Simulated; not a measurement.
**BP (F-43m):H_i (+1), local modes and isotope shifts**

Aim: the vibrational modes that H_i brings to BP (F-43m) at charge +1. Model: a cell of 54 host atoms with 1 H put in, relaxed beforehand.

Main program and level: unnamed code; plane-wave PAW DFT, PBE; finite-displacement force constants among the atoms nearest to a defect, the others at rest; PAW set soft_1.

## Step 1: Starting point

The cell holds 55 atoms: 27 B, 27 P and 1 H. Cell: a = 9.648 Å, b = 9.648 Å, c = 9.648 Å, α = 60.0°, β = 60.0°, γ = 60.0°. It derives from BP (space group F-43m). Nearest the centre at fractional (0.292, 0.625, 0.625): H55 at 0.15 Å, B35 at 1.35 Å, P10 at 1.42 Å, B29 at 2.51 Å, B33 at 2.51 Å, B17 at 2.51 Å, P28 at 2.55 Å, P12 at 2.56 Å. The cell carries charge +1.

The cell's shortest repeat is 9.6 Å.

## Step 2: Vibrational modes, charge +1

Displacing only the atoms next to the defect is far cheaper than the whole cell and serves for modes that stay there; each atom costs up to six self-consistent solves.

The 6 atoms nearest to the defect's light atom are displaced in turn, the others stay at rest.

phon.qp1/input.yaml

```yaml
crystal:
  lattice:
    - [0.0, 6.82214757, 6.82214757]
    - [6.82214757, 0.0, 6.82214757]
    - [6.82214757, 6.82214757, 0.0]
  atoms:
    - { symbol: B, position: [-7.46547e-06, 0.00107893386, 0.00066541544] }
    - { symbol: P, position: [0.24958440892, 0.24787084732, 0.24745565731] }
    - { symbol: B, position: [0.00046012041, 0.00010266151, 0.33371714259] }
    - { symbol: P, position: [0.2469325438, 0.25014875175, 0.58022689538] }
    - { symbol: B, position: [0.00108811722, -0.00189075787, 0.66812965885] }
    - { symbol: P, position: [0.24921715427, 0.25106781197, 0.91537430018] }
    - { symbol: B, position: [0.00046414024, 0.33414503901, -0.00033284265] }
    - { symbol: P, position: [0.24693779317, 0.58063385254, 0.24980789231] }
    - { symbol: B, position: [-0.00041950194, 0.33326843183, 0.33285089656] }
    - { symbol: P, position: [0.23156514535, 0.5652111705, 0.56476177451] }
    - { symbol: B, position: [-0.00163579561, 0.33207460627, 0.66684146967] }
    - { symbol: P, position: [0.25087387794, 0.58459329831, 0.92416596177] }
    - { symbol: B, position: [0.00111148444, 0.66854668393, -0.00230182238] }
    - { symbol: P, position: [0.24921604795, 0.91582394446, 0.25061915488] }
    - { symbol: B, position: [-0.00163042066, 0.66725867655, 0.3316740586] }
    - { symbol: P, position: [0.25084893033, 0.92450485418, 0.58416834274] }
    - { symbol: B, position: [-0.002218636, 0.66535800028, 0.66491858095] }
    - { symbol: P, position: [0.24947322808, 0.91743470085, 0.91703388895] }
    - { symbol: B, position: [0.33340629072, 0.00073369327, 0.00028544506] }
    - { symbol: P, position: [0.58330411034, 0.25022907901, 0.24981531876] }
    - { symbol: B, position: [0.33485111181, -0.00186929652, 0.33438079063] }
    - { symbol: P, position: [0.58213995296, 0.25099621053, 0.58247378809] }
    - { symbol: B, position: [0.33363817266, 0.00424756202, 0.66693938198] }
    - { symbol: P, position: [0.58369334734, 0.2499757918, 0.91697330643] }
    - { symbol: B, position: [0.33485537857, 0.33480967737, -0.00228420659] }
    - { symbol: P, position: [0.58215732951, 0.58289763534, 0.25057485809] }
    - { symbol: B, position: [0.33357811962, 0.33207753808, 0.33167616018] }
    - { symbol: P, position: [0.59068222825, 0.58451632783, 0.58412000316] }
    - { symbol: B, position: [0.33174465435, 0.33149484456, 0.66495824571] }
    - { symbol: P, position: [0.58370904328, 0.58316272467, 0.91702446697] }
    - { symbol: B, position: [0.33363976966, 0.66734764349, 0.00391880009] }
    - { symbol: P, position: [0.58369016525, 0.91738244024, 0.24956612953] }
    - { symbol: B, position: [0.33176921258, 0.66541927658, 0.33108712843] }
    - { symbol: P, position: [0.58370553153, 0.91742054903, 0.5827445543] }
    - { symbol: B, position: [0.3485849909, 0.68240193351, 0.68207129222] }
    - { symbol: P, position: [0.58326817517, 0.91694377934, 0.91651964047] }
    - { symbol: B, position: [0.66677397255, 0.00044978268, 4.350984e-05] }
    - { symbol: P, position: [0.91606028929, 0.24973691611, 0.24930341064] }
    - { symbol: B, position: [0.66738714249, 0.00107634613, 0.33325780203] }
    - { symbol: P, position: [0.91416697106, 0.24785001525, 0.58285677431] }
    - { symbol: B, position: [0.66702894585, 0.00066687487, 0.66666449747] }
    - { symbol: P, position: [0.91653700189, 0.25023082616, 0.91657335442] }
    - { symbol: B, position: [0.66738477454, 0.33367827522, 0.00066167458] }
    - { symbol: P, position: [0.91417492553, 0.58327441302, 0.24743806498] }
    - { symbol: B, position: [0.6664340398, 0.33413467323, 0.33371087044] }
    - { symbol: P, position: [0.91632878772, 0.58063044556, 0.58022449804] }
    - { symbol: B, position: [0.66442541936, 0.33474202877, 0.66813080708] }
    - { symbol: P, position: [0.91738436195, 0.58289911154, 0.91533794871] }
    - { symbol: B, position: [0.66705419448, 0.66708486422, 0.00024641857] }
    - { symbol: P, position: [0.91653925648, 0.91698815772, 0.249818148] }
    - { symbol: B, position: [0.66443443211, 0.66853741788, 0.33433980351] }
    - { symbol: P, position: [0.91735886712, 0.91577118352, 0.58247282828] }
    - { symbol: B, position: [0.67041289251, 0.66733504259, 0.66692977678] }
    - { symbol: P, position: [0.91629802693, 0.91738584723, 0.91696896597] }
    - { symbol: H, position: [0.29678246394, 0.63172904274, 0.63205072302] }
  host:
    repeats: [3, 3, 3]
    atoms:
      - { symbol: B, position: [0.0, 0.0, 0.0] }
      - { symbol: P, position: [0.75, 0.75, 0.75] }
total_charge: 1
basis:
  ecutwfc: 420
  xc_grid: 2
hamiltonian:
  xc: pbe
  pseudopotentials: { kind: paw, paw: { folder: soft_1 } }
kpoints:
  mp_grid: { grid: [1, 1, 1] }
scf:
  occupations: { method: fermi_dirac, width: 0.01 }
  max_iter: 60
output: {}
checkpoint:
  read: "../qp1.relax_smeared.run"
  write: "../phon.qp1.run"
  compress: false
  write_wavefunctions: false
  write_every: 100000
phonons:
  supercell: [1, 1, 1]
  displaced_sites: [9, 11, 15, 27, 34, 54]
```

Command:

```
dft run input.yaml --threads 4 --pin off --max-ram 7536MiB --backend cpu --events-out ev --progress --plain --runs-dir out
```

Numbers of over 12 decimals in the logs are rounded to 6 here.

The program printed:

```text
[... repeated set-up lines and file paths are left out, and long positions are rounded to six places ...]
Engine: dft, aarch64-unknown-linux-gnu
Pseudopotentials: kind: paw
Pseudopotential: B, paw, valence charge 3, recommended cutoff 420 eV (normal), soft_1/B.paw
Pseudopotential: P, paw, valence charge 5, recommended cutoff 420 eV (normal), soft_1/P.paw
Pseudopotential: H, paw, valence charge 1, recommended cutoff 420 eV (normal), soft_1/H.paw
Functional definition: PBE
  parameter kappa = 0.804
  parameter beta = 0.066725
  exchange = pbe_x(kappa = kappa, mu = beta*pi^2/3)
  correlation = pbe_c(beta = beta)
Crystal: 55 atoms, lattice volume = 635.029 Å³
Basis set: ecut = 420 eV, 12339 PW (Γ), exchange–correlation on 144×144×144 points (8 copies of the dense FFT grid, shifted against one another)
Bands: 163, of which v1, the nominal top of the filled ones, is band 108 counted from 1 (107 counted from 0)
Symmetry: 1 space group operations
k-points: 1
Non-local potential: B, projectors of the file, l = 0: 2, l = 1: 2, l = 2: 1
Non-local potential: P, projectors of the file, l = 0: 2, l = 1: 2, l = 2: 1
Non-local potential: H, projectors of the file, l = 0: 2, l = 1: 1
PAW form: soft (Blöchl's): semilocal exchange-correlation on the pseudo side does not see the compensation charge
PAW one-centre angular grid: B, 110 points (default); XC on 64 Gauss nodes
PAW one-centre angular grid: P, 110 points (default); XC on 64 Gauss nodes
PAW one-centre angular grid: H, 110 points (default); XC on 64 Gauss nodes
Initial density: read from a saved state, or passed on in memory by an earlier SCF of this step, an earlier step, the calling program or the single point that the run made first
Stability of the state it starts from, as read at its close in the unpolarized treatment: not read negative (Ritz values of 1 − χ₀K, real part plus size of imaginary part, from 1.0 to 1.3, by its mixing steps under no symmetry)
Initial wavefunctions: those read from a saved state, or passed on in memory by an earlier step or the calling program
Functional: x = pbe(κ = 0.804, μ = 0.219515), c = pbe(β = 0.066725)
iter 1 solved again at ethr=1.00e-12 eV; its pass at ethr=3.10e-3 eV (dr2=1.12e-10 eV) is discarded
SCF iter   1: F=—  HF=-24642.747194 eV  |F-HF|=—  |Δ(HF+E_count)|=         —  Δρ=1.15e-7  dr2=9.32e-11  ethr=1.00e-12  ⟨swp⟩=3.0  Hψ=564  notcnv=0
preconditioner: auto → Resta (q_TF=auto, 2.279 Å⁻¹)  ε∞=5.5  [insulator: Δε(μ)=0.389 eV  Ē_g=10.191 eV  σ=0.010 eV  W_gap=1.00  n_scr=136 (ndim 8)  ℏωp=21.7 eV  f_vac=0.000  D(μ)=0.00/eV (n_scr^D=0)  ε∞_Penn≈5.5]
SCF iter   2: F=-24642.747194 eV  HF=-24642.747194 eV  |F-HF|=2.91e-11  |Δ(HF+E_count)|=  6.91e-11  Δρ=7.41e-8  dr2=4.04e-11  ethr=1.00e-12  ⟨swp⟩=3.0  Hψ=481  notcnv=0
SCF 1 converged in 2 iterations: F = -24642.747194 eV  dr2 = 4.04e-11
[...]
SCF 2 converged in 7 iterations: F = -24642.747143 eV  dr2 = 3.18e-12
[...]
SCF 3 converged in 8 iterations: F = -24642.747114 eV  dr2 = 4.68e-15
[...]
SCF 4 converged in 7 iterations: F = -24642.747141 eV  dr2 = 3.15e-12
[...]
SCF 5 converged in 8 iterations: F = -24642.747116 eV  dr2 = 5.08e-15
[...]
SCF 6 converged in 7 iterations: F = -24642.747138 eV  dr2 = 3.21e-12
[...]
SCF 7 converged in 8 iterations: F = -24642.747119 eV  dr2 = 5.43e-15
[...]
SCF 8 converged in 7 iterations: F = -24642.747123 eV  dr2 = 1.10e-12
[...]
SCF 9 converged in 9 iterations: F = -24642.747123 eV  dr2 = 3.18e-15
[...]
SCF 10 converged in 7 iterations: F = -24642.747123 eV  dr2 = 1.04e-12
[...]
SCF 11 converged in 8 iterations: F = -24642.747122 eV  dr2 = 1.04e-14
[...]
SCF 12 converged in 7 iterations: F = -24642.747124 eV  dr2 = 9.62e-13
[...]
SCF 13 converged in 8 iterations: F = -24642.747122 eV  dr2 = 7.50e-15
[...]
SCF 14 converged in 7 iterations: F = -24642.747124 eV  dr2 = 1.15e-12
[...]
SCF 33 converged in 8 iterations: F = -24642.747119 eV  dr2 = 1.00e-14
[...]
SCF 34 converged in 7 iterations: F = -24642.747125 eV  dr2 = 1.10e-12
[...]
SCF 35 converged in 9 iterations: F = -24642.747121 eV  dr2 = 5.44e-15
[...]
SCF 36 converged in 7 iterations: F = -24642.747124 eV  dr2 = 1.06e-12
[...]
SCF 37 converged in 9 iterations: F = -24642.747122 eV  dr2 = 2.51e-15
SCF converged after 2 iterations
Free energy (F): -24642.747194 eV
Harris-Foulkes:  -24642.747194 eV  (|F-HF|=2.91e-11)
Internal energy: -24642.747194 eV  (E = F + TS)
E sigma→0 (E₀):  -24642.747194 eV
Fermi energy:    9.383915 eV
--- Per-component energies (eV) ---
  E_band       = 607.037890
  E_kinetic    = 3311.919490
  E_local      = -1739.844152  (includes V_loc(G=0)·N_el)
  E_nonlocal   = 1062.208459
  E_hartree    = 491.813216
  E_xc         = -2888.420784
  E_vxc        = -2734.258727  (∫ρ·V_xc dr)
  E_paw        = -17180.617549  (= ΣΔE_a)
  E_vpaw       = -276.612636  (= ΣTr[D̂ρ^β])
  E_aug_tail   = -0.001010  (compensation charges beyond the density's cutoff)
  E_ewald      = -7699.804865
  E_smearing   = -0.000000  (= −TS)
  E_closure    = 0.000000  (closes the sum)
  E_deformation_potential = 16.169899  (in the stress; not in F)
  Σ components = -24642.747194   (vs F -24642.747194, Δ=0.00e0)
--- Forces (eV/Å), atoms counted from 1 ---
  atom   1  B      0.00031553    -0.00035850    -0.00040777
  atom   2  P     -0.00044300     0.00050577     0.00086078
  [... 7 atoms left out ...]
  atom  10  P      0.00577600     0.00507788     0.00371530
  [... 1 atom left out ...]
  atom  12  P      0.00044203     0.00150988    -0.00077899
  [... 3 atoms left out ...]
  atom  16  P     -0.00011686     0.00023171     0.00045310
  atom  17  B     -0.00042070    -0.00030890    -0.00030482
  [... 7 atoms left out ...]
  atom  25  B     -0.00050514    -0.00104072    -0.00009872
  [... 2 atoms left out ...]
  atom  28  P      0.00147131     0.00067096     0.00025252
  atom  29  B      0.00003896    -0.00074721    -0.00057344
  [... 3 atoms left out ...]
  atom  33  B      0.00016873    -0.00064980    -0.00100094
  [... 1 atom left out ...]
  atom  35  B     -0.00586968    -0.00552315    -0.00376767
  [... 19 atoms left out ...]
  atom  55  H      0.00245938     0.00267481     0.00286055
  max |Σ_I F_I| component: 1.18e-6 eV/Å
--- Band table (eV) ---
  k-point 0: bands = ["-6.2359", "-4.7207", "-4.3343", "-4.3103", [... 155 left out ...] "16.1507", "16.7535", "17.1934", "17.2740"]
--- Phonons: 36 displaced members + reference (amplitude 0.0025 Å, Σ member SCF iterations 275) ---
  symmetry images taken by strict's conditions (phonons.symmetry_images: auto; settled by no image being taken that strict refuses)
  force constants formed among 6 of 55 sites (P 9, P 11, P 15, P 27, B 34, H 54); the other 49 at rest. The modes move the named sites alone.
  the frequencies, the zero-point energy and the sums are of the block with the acoustic sum rule laid on its rows. Row sums over every site: 1.3e-4 eV/Å² at the most
  transpose residual: 5.7e-5 eV/Å²
  largest component of a force at the reference: 5.9e-3 eV/Å on a named site, 2.4e-3 eV/Å on a site at rest
  frequencies among the named sites at Γ of the cell (cm⁻¹): 246.25 246.99 262.11 343.85 343.92 417.93 427.76 453.31 453.36 474.07 476.11 476.64 515.26 516.14 655.19 816.44 816.58 2408.29
  unstable modes among the named sites: 0
  frequencies as built, with no sum rule (cm⁻¹): 246.27 247.01 262.11 343.86 343.93 417.93 427.77 453.31 453.37 474.07 476.11 476.64 515.26 516.14 655.19 816.45 816.58 2408.29
  zero-point energy: 0.641631 eV/cell   skipped modes (ω ≤ 0): 0
  not written: the harmonic force-constant file, the file of eigenvectors (these modes' are written with the force constants), the density of states and the dispersion, which are of every site
```

Run time: 89 s. Hardware: 4 threads of Arm Neoverse V2, shared host; peak memory 0.76 GiB; 5.6 min of CPU time.

The column dr2 measures how far the density is from self-consistency, as an energy; F and HF (Harris–Foulkes) agree once it is small.

Frequencies (cm⁻¹): 246, 247, 262, 344, 344, 418, 428, 453, 453, 474, 476, 477, 515, 516, 655, 816, 817, 2408.

The highest modes, neighbours within 0.3 cm⁻¹ together, with the atoms that hold the largest share of the mass-weighted motion:

```tsv
mode (cm⁻¹)	modes	mostly on	share
2408	1	H55	0.95
817	2	B35	0.82
655	1	B35	0.79
516	1	3 P atoms	0.67
515	1	3 P atoms	0.66
477	1	P10	0.80
476	1	P10	0.78
474	1	4 P atoms	0.98
453	2	3 P atoms	0.99
428	1	4 P atoms	0.91
```

Displacements in the mode at 2408 cm⁻¹, the longest set to 1:

```tsv
atom	x	y	z
H55	-0.57	-0.58	-0.58
B35	0.04	0.04	0.04
```

The same force constants with one atom's mass changed (harmonic; one of equivalent atoms and modes; a selection: the three modes with most weight on each atom were tried, and rows pass where the shift fits the atom's share). 0.113 u is the muon, whose zero-point motion makes the harmonic value poor.

```tsv
atom	mass (u)	new mass (u)	mode (cm⁻¹)	with the new mass (cm⁻¹)	old over new
B35	10.810	10.013	817	843	0.969
B35	10.810	10.013	655	676	0.970
H55	1.008	0.113	2408	7025	0.343
H55	1.008	2.014	2408	1750	1.376
H55	1.008	3.016	2408	1471	1.637
```

## Step 3: Outcome

| Item | Value |
| --- | --- |
| atoms displaced | 6 |
| highest modes | 2408, 817 (2 modes), 655, 516 cm⁻¹ |
| highest mode lies on | H55, share 0.95 |

In words: The highest mode among the displaced atoms lies at 2408 cm⁻¹, with a share of 0.95 on H55. More than 3 % above the host's highest zone-centre mode (804 cm⁻¹, from a linear-response run of the host's unit cell, which may be at another functional or a lower cutoff, so it is good to some per cent) lie 2408 cm⁻¹ (H55). A mode above the host's spectrum can't spread into the crystal, and holding atoms can only lower the highest mode, so that one is local unless the host has higher modes off the zone centre. In the relaxed cell the nearest neighbours of H55 are B35 at 1.20 Å, P10 at 1.57 Å and P12 at 2.45 Å. Deuterium moves the 2408 cm⁻¹ mode to 1750 cm⁻¹, a ratio of 1.376 against √2 = 1.414 for a hydrogen on a fixed wall. These values are harmonic: anharmonicity lowers a free stretch of hydrogen by some per cent, and for hydrogen in a short hydrogen bond or a bridge it is much larger. Limits: harmonic modes at zero temperature, the far atoms held, one cell of 55 atoms sampled at the zone centre, and PBE's own bond lengths, which move frequencies by a few per cent.

[Logs are printed without paths, hosts, clocks, repeated set-up lines and the standing remarks that a program may print on its own settings, such as how far it seeks lower states.]

[Hosts, paths, dates, database ids (printed as entryN), source tags and the programs' standing remarks are cut or masked in the printed files.]

[For some hosts the program warned that the k-mesh of the response run may be too coarse for force constants and the static dielectric constant; such warnings are not shown here.]
